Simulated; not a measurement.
# C (Fd-3m): As_C, q = +1, part 2 of 2

Aim: the structure, spin and electronic states of As_C in C (Fd-3m) with charge +1. The model is a cell of 128 host atoms with 1 C taken out and 1 As put in.

Plane-wave PAW DFT, PBEsol; relaxation and single points of a defect supercell at fixed charge in a uniform background.

So far: Starting point; Relaxing the atoms, PBEsol.

**3. Single point on the relaxed structure**

Level of this step: plane-wave PAW DFT, PBEsol; single point of a charged defect supercell on the structure relaxed with PBEsol; PAW set soft_1.

The relaxed structure is kept and the sampling changed to a 2×2×2 shifted mesh. This run also reports how far each state near the gap is spread.

The sampling is now a 2×2×2 shifted mesh.

Contents of qp1.point/input.yaml:

```yaml
crystal:
  checkpoint: "../qp1.relax.run"
  host: checkpoint
total_charge: 1
basis:
  ecutwfc: 420
  xc_grid: 2
hamiltonian:
  xc: pbesol
  pseudopotentials: { kind: paw, paw: { folder: soft_1 }, xc_functional: pbe }
kpoints:
  mp_grid: { grid: [2, 2, 2], shift: [0.5, 0.5, 0.5] }
scf:
  occupations: { method: fermi_dirac, width: 0.01 }
  max_iter: 80
output:
  forces: true
  eigenvalues: true
  charged_corrections:
    epsilon: 5.87
    static_epsilon: 5.87
    defect_position: [0.5, 0.5, 0.5]
  eigenstates: { localisation: true }
  populations: true
  band_densities: [{ bands: [v1, v1] }, { bands: [c1, c1] }]
  write_density: true
  write_potential: true
  volumetric_format: npy
  elf: true
checkpoint:
  read: "../qp1.relax.run"
  write: "../qp1.point.run"
  compress: false
  write_wavefunctions: false
  write_every: 100000
```

Run with:

```sh
$ dft run input.yaml --threads 4 --pin off --max-ram 7536MiB --backend cpu --events-out ev --progress --plain --runs-dir out
```

Numbers of over 12 decimals in the logs are rounded to 6 here.

Log:

```text
[...]
Warning: the atoms were moved onto the symmetric positions of the space group found under crystal.symmetry.tolerance 1.0e-5 (fractional; [...]
Warning: checkpoint.read: the run can stay near the saved state's solution: 56 site(s) moved relative to the saved geometry (max |Δs| = 3.762e-6 fractional); [...]
crystal.checkpoint: the structure is that of <dir>, a `relax` run, at its step 7: its result, under pbesol at a charge of 1 e; 128 atoms read, 0 with a starting moment; crystal.structure_sha256 for this input is
[...]
Crystal: 128 atoms, lattice volume = 718.100 Å³
Basis set: ecut = 420 eV, 14163 PW (Γ), exchange–correlation on 144×144×144 points (8 copies of the dense FFT grid, shifted against one another)
Bands: 389, of which v1, the nominal top of the filled ones, is band 261 counted from 1 (260 counted from 0)
Symmetry: 6 space group operations
[...]
k-points: 2 of 8 (time reversal used)
[...]
iter 1 solved again at ethr=4.98e-6 eV; its pass at ethr=3.10e-3 eV (dr2=2.60e-2 eV) is discarded
[...]
SCF iter   6: F=-36147.621639 eV  HF=-36147.621639 eV  |F-HF|=1.08e-8  |Δ(HF+E_count)|=   1.48e-7  Δρ=2.94e-6  dr2=2.62e-8  ethr=1.92e-11  ⟨swp⟩=16.0  Hψ=6183  notcnv=0
SCF 1 converged in 6 iterations: F = -36147.621639 eV  dr2 = 2.62e-8
[...]
SCF converged after 6 iterations
Free energy (F): -36147.621639 eV
[...]
Internal energy: -36147.621639 eV  (E = F + TS)
E sigma→0 (E₀):  -36147.621639 eV
Fermi energy:    15.747913 eV
[...]
--- Forces (eV/Å), atoms counted from 1 ---
  atom   1  C      0.03509561     0.03509561     0.03509561
  atom   2  C     -0.03548969    -0.03548969    -0.03548969
  [... 51 atoms left out ...]
  atom  54  C      0.07114463    -0.07012642    -0.07012642
  [... 6 atoms left out ...]
  atom  61  C      0.00700906     0.06011612     0.07016827
  [... 16 atoms left out ...]
  atom  78  C     -0.07012642     0.07114463    -0.07012642
  [... 4 atoms left out ...]
  atom  83  C      0.02579460     0.02579460     0.04189672
  atom  84  C     -0.07012642    -0.07012642     0.07114463
  atom  85  As     0.02282945     0.02282945     0.02282945
  atom  86  C     -0.05519919    -0.05519919    -0.05519919
  [... 4 atoms left out ...]
  atom  91  C      0.07016827     0.06011612     0.00700906
  [... 1 atom left out ...]
  atom  93  C      0.04125095    -0.01279661     0.04125095
  [... 21 atoms left out ...]
  atom 115  C      0.06011612     0.07016827     0.00700906
  [... 13 atoms left out ...]
  max |Σ_I F_I| component: 6.39e-6 eV/Å
--- Charged-cell corrections in eV (Makov–Payne, q = +1.000 e, ε = 5.870) ---
[...]
E_corr1          = +0.395605  (monopole, q²α_M/2εL)
[...]
--- Band table (eV) ---
[...]
--- Löwdin populations: 128 sites ---
  site symbol       q [e]
     0      C      3.9821
     1      C      3.9824
  [... 51 atoms left out ...]
    53      C      4.1748
  [... 6 atoms left out ...]
    60      C      3.9877
  [... 16 atoms left out ...]
    77      C      4.1748
  [... 4 atoms left out ...]
    82      C      3.9876
    83      C      4.1748
    84     As     13.6764
    85      C      4.1727
  [... 4 atoms left out ...]
    90      C      3.9877
  [... 1 atom left out ...]
    92      C      3.9880
  [... 21 atoms left out ...]
   114      C      3.9877
  [... 13 atoms left out ...]
  spilling = 0.003234 (of n_electrons = 522.000000)
--- Band densities, each state counted as filled ---
  window                                       electrons  max residual (eV)  cut levels
  bands: [v1, v1]                               2.000000             1.8e-9           1
  bands: [c1, c1]                               2.000000             4.0e-4           0
```

Run time: 62 s. Hardware: 4 threads of Arm Neoverse V1, shared host; peak memory 2.8 GiB.

Under PBEsol at a 2×2×2 shifted mesh the largest force component on this structure is 0.07 eV/Å.

From eigenstates.tsv, first k-point; energies on the run's zero. The participation number counts the atoms that a state is spread over, of 128; bands count from 0.

```csv
spin,band,energy (eV),occupation,participation,largest share on,share
both,255,12.341,2.00,88.7,C86,0.03
both,256,12.574,2.00,121.9,C24,0.01
both,257,12.574,2.00,121.9,C78,0.01
both,258,13.082,2.00,125.8,C127,0.01
both,259,13.592,2.00,126.5,C65,0.01
both,260,13.592,2.00,126.5,C17,0.01
both,261,18.096,0.00,60.9,As85,0.08
both,262,18.117,0.00,66.5,As85,0.08
both,263,18.117,0.00,66.5,As85,0.08
both,264,18.269,0.00,111.3,C86,0.03
both,265,18.292,0.00,121.2,C86,0.01
```

Under PBEsol at the first k-point of a 2×2×2 shifted mesh, the highest filled state is spread over 127 of 128 atoms, and the lowest empty one, 4.50 eV above it, is spread over 61 of 128 atoms.

Löwdin populations of the atoms near the centre, and their excess over far atoms of the same element, which can also hold differences between inequivalent host sites (the log counts sites from 0):

```csv
atom,distance from the centre (Å),electrons,excess
As85,0.00,13.676,-
C84,1.76,4.175,0.192
C54,1.76,4.175,0.192
C78,1.76,4.175,0.192
C86,1.76,4.173,0.190
C91,2.56,3.988,0.005
C93,2.57,3.988,0.006
C115,2.57,3.988,0.005
```

Smooth density of the highest filled band in the ac plane at fractional y = 0.500, through the centre, with atoms of C and As within 0.45 Å of it.

Values in units of 1e-2 Å⁻³, 13 rows by 16 columns, each cell a mean:
```
0.7 0.3 0.0 0.3 0.6 0.2 0.0 0.4 0.8 0.3 0.0 0.3 0.7 0.3 0.0 0.3
0.4 0.3 0.1 0.1 0.3 0.3 0.1 0.1 0.4 0.4 0.1 0.1 0.3 0.3 0.1 0.1
1.3 0.7 0.4 0.6 1.1 0.6 0.3 0.6 1.6 0.8 0.3 0.6 1.4 0.7 0.4 0.6
0.9 0.4 0.1 0.4 0.7 0.3 0.1 0.5 0.8 0.3 0.1 0.5 0.9 0.4 0.1 0.5
0.3 0.3 0.1 0.1 0.3 0.1 0.0 0.1 0.2 0.2 0.1 0.1 0.3 0.3 0.1 0.1
1.1 0.6 0.4 0.4 0.8 0.3 0.2 0.2 0.6 0.5 0.2 0.3 1.1 0.7 0.4 0.4
1.2 0.6 0.2 0.8 0.9 0.3 0.1 0.2 0.2 0.4 0.1 0.6 1.2 0.7 0.2 0.8
0.4 0.2 0.0 0.1 0.3 0.2 0.0 0.1 0.2 0.2 0.0 0.1 0.4 0.2 0.0 0.1
0.7 0.5 0.2 0.2 0.6 0.4 0.2 0.2 0.3 0.3 0.1 0.2 0.6 0.4 0.2 0.2
1.2 0.6 0.2 0.6 1.0 0.5 0.2 0.6 1.0 0.6 0.2 0.6 1.1 0.6 0.2 0.6
0.5 0.2 0.0 0.2 0.5 0.2 0.0 0.2 0.7 0.2 0.0 0.1 0.6 0.3 0.0 0.2
0.5 0.4 0.2 0.2 0.4 0.4 0.2 0.2 0.5 0.4 0.2 0.2 0.5 0.4 0.2 0.2
1.4 0.8 0.3 0.7 1.2 0.7 0.3 0.8 1.5 0.8 0.3 0.7 1.3 0.8 0.3 0.7
```
Columns run along a (10.1 Å), rows up along c (10.1 Å). Atoms in or near the plane, at fractional coordinates: C at (0.00, 0.00), C at (0.00, 0.25), C at (0.00, 0.50), C at (0.00, 0.75), C at (0.25, 0.00), C at (0.25, 0.25), C at (0.24, 0.50), C at (0.24, 0.76), C at (0.50, 0.00), C at (0.50, 0.24), As at (0.50, 0.50), C at (0.50, 0.76), C at (0.75, 0.00), C at (0.75, 0.24) and more.

Smooth density of the lowest empty band in the ac plane at fractional y = 0.500, through the centre, with atoms of C and As within 0.45 Å of it.

Values in units of 1e-2 Å⁻³, 13 rows by 16 columns, each cell a mean:
```
0.4 0.2 0.1 0.2 0.2 0.1 0.1 0.3 0.4 0.2 0.2 0.4 0.4 0.2 0.2 0.5
0.1 0.7 0.5 0.2 0.1 0.2 0.2 0.4 0.4 0.2 0.1 0.2 0.3 0.5 0.3 0.2
0.2 0.6 0.6 0.7 0.3 0.3 0.3 0.8 0.5 0.4 0.1 0.3 0.4 0.5 0.3 0.4
0.4 0.2 0.3 0.8 0.4 0.4 0.6 0.4 0.4 0.4 0.2 0.2 0.3 0.2 0.2 0.5
0.1 0.4 0.3 0.4 0.4 1.0 1.5 1.4 0.7 0.5 0.3 0.2 0.2 0.1 0.1 0.2
0.2 0.7 0.5 0.9 0.7 1.1 1.0 1.5 0.9 1.2 0.5 0.4 0.4 0.5 0.2 0.2
0.4 0.4 0.3 0.9 0.6 0.6 2.7 3.7 2.1 1.3 0.9 0.3 0.7 0.6 0.3 0.4
0.1 0.1 0.1 0.3 0.3 0.4 2.1 3.9 1.8 1.3 1.6 0.7 0.3 0.4 0.2 0.1
0.1 0.1 0.1 0.1 0.1 0.4 0.5 0.7 0.7 1.2 0.9 0.5 0.3 0.3 0.1 0.1
0.3 0.1 0.1 0.4 0.3 0.1 0.2 0.6 0.9 0.7 0.4 0.5 0.5 0.3 0.1 0.3
0.2 0.2 0.1 0.2 0.3 0.1 0.1 0.4 0.6 0.5 0.3 0.5 0.6 0.6 0.2 0.1
0.1 0.2 0.1 0.1 0.1 0.1 0.1 0.2 0.5 0.8 0.4 0.2 0.4 1.0 0.5 0.1
0.2 0.1 0.1 0.3 0.2 0.1 0.1 0.4 0.4 0.2 0.1 0.3 0.3 0.2 0.2 0.4
```
Columns run along a (10.1 Å), rows up along c (10.1 Å). Atoms in or near the plane, at fractional coordinates: C at (0.00, 0.00), C at (0.00, 0.25), C at (0.00, 0.50), C at (0.00, 0.75), C at (0.25, 0.00), C at (0.25, 0.25), C at (0.24, 0.50), C at (0.24, 0.76), C at (0.50, 0.00), C at (0.50, 0.24), As at (0.50, 0.50), C at (0.50, 0.76), C at (0.75, 0.00), C at (0.75, 0.24) and more.

ELF in the ac plane at fractional y = 0.500, through the centre, with atoms of C and As within 0.45 Å of it. It is the smooth field of the valence electrons, not physical close to the nuclei.

Values, 13 rows by 16 columns, each cell a mean:
```
0.56 0.55 0.21 0.42 0.55 0.56 0.20 0.41 0.55 0.56 0.21 0.42 0.55 0.56 0.22 0.42
0.68 0.63 0.39 0.33 0.67 0.65 0.37 0.34 0.67 0.65 0.38 0.31 0.67 0.65 0.37 0.31
0.68 0.67 0.79 0.52 0.68 0.66 0.78 0.55 0.65 0.67 0.78 0.56 0.67 0.67 0.78 0.55
0.41 0.56 0.31 0.44 0.45 0.54 0.33 0.45 0.42 0.55 0.31 0.46 0.41 0.57 0.34 0.45
0.72 0.66 0.22 0.35 0.71 0.58 0.26 0.28 0.64 0.67 0.31 0.25 0.70 0.68 0.25 0.27
0.73 0.61 0.75 0.55 0.72 0.65 0.70 0.39 0.59 0.66 0.72 0.57 0.69 0.63 0.75 0.56
0.34 0.61 0.51 0.44 0.37 0.54 0.47 0.29 0.16 0.52 0.43 0.46 0.32 0.64 0.49 0.46
0.75 0.65 0.16 0.30 0.75 0.64 0.16 0.30 0.58 0.60 0.20 0.27 0.74 0.66 0.17 0.28
0.71 0.60 0.66 0.51 0.70 0.60 0.65 0.47 0.64 0.64 0.57 0.48 0.70 0.60 0.66 0.50
0.40 0.67 0.64 0.47 0.40 0.67 0.64 0.49 0.42 0.68 0.67 0.52 0.40 0.68 0.64 0.48
0.69 0.60 0.15 0.36 0.69 0.60 0.15 0.38 0.67 0.58 0.18 0.34 0.65 0.63 0.16 0.35
0.67 0.61 0.52 0.41 0.67 0.61 0.52 0.41 0.66 0.61 0.50 0.39 0.66 0.62 0.51 0.40
0.55 0.70 0.75 0.51 0.55 0.70 0.75 0.51 0.55 0.69 0.75 0.52 0.55 0.70 0.75 0.51
```
Columns run along a (10.1 Å), rows up along c (10.1 Å). Atoms in or near the plane, at fractional coordinates: C at (0.00, 0.00), C at (0.00, 0.25), C at (0.00, 0.50), C at (0.00, 0.75), C at (0.25, 0.00), C at (0.25, 0.25), C at (0.24, 0.50), C at (0.24, 0.76), C at (0.50, 0.00), C at (0.50, 0.24), As at (0.50, 0.50), C at (0.50, 0.76), C at (0.75, 0.00), C at (0.75, 0.24) and more.

From the caveats of place-levels on the PBEsol run of this state at a 2×2×2 shifted mesh, each cut to its opening words:

- charge +1: how wide its charge is, is not read beside other atoms or cores, and a band state would take no correction

**4. Results**

* charge: +1
* total moment: none, the run has no spin polarisation
* energy gained in the first finished relaxation of this state as set up: 14.59 eV, from the randomly displaced start
* largest displacement from the ideal sites: 0.23 Å
* neighbours of As85: C 1.76, C 1.76, C 1.76, C 1.76, C 2.57, C 2.57, C 2.57, C 2.57, C 2.57, C 2.57, C 2.57, C 2.57, C 2.57, C 2.57 Å
* move of As85 off its site: 0.00 Å
* highest filled state at the first k-point: spread over 127 of 128 atoms
* lowest empty state at the first k-point: 4.50 eV above it, spread over 61 of 128 atoms

In words: At charge +1 the cell relaxes by 14.59 eV from its start (a figure that depends in part on that start) in its first finished relaxation; after the last one (PBEsol) atoms stand up to 0.23 Å from the ideal sites; at the first k-point the highest filled state is spread over 127 of 128 atoms and the lowest empty one lies 4.50 eV above it. place-levels (PBEsol) holds charge +1 at 0 μB, and puts (+1/0) at 3.82 eV above the valence top, with a gap of 4.02 eV. The energy fell by 14.591 eV from the randomly displaced start; against the sites as typed, C86 ends farthest off, by 0.23 Å, once the mean shift is taken out. Against a neutral run at the same places, place-levels reads the difference in charge as wide (2.48 Å where it is widest against the cell, wide from 1.42 Å); the carrier so read can be that of either run. What this leaves open: PBEsol makes the gap too small and tends to spread out bound carriers.

[Logs are printed without paths, hosts, clocks, repeated set-up lines and the standing remarks that a program may print on its own settings, such as how far it seeks lower states.]

[Hosts, paths, dates, database ids (printed as entryN), source tags and the programs' standing remarks are cut or masked in the printed files.]

[A defect's name tells the site on which it was built; relaxed atoms can leave that site.]

[For some hosts the program warned that the k-mesh of the response run may be too coarse for force constants and the static dielectric constant; such warnings are not shown here.]
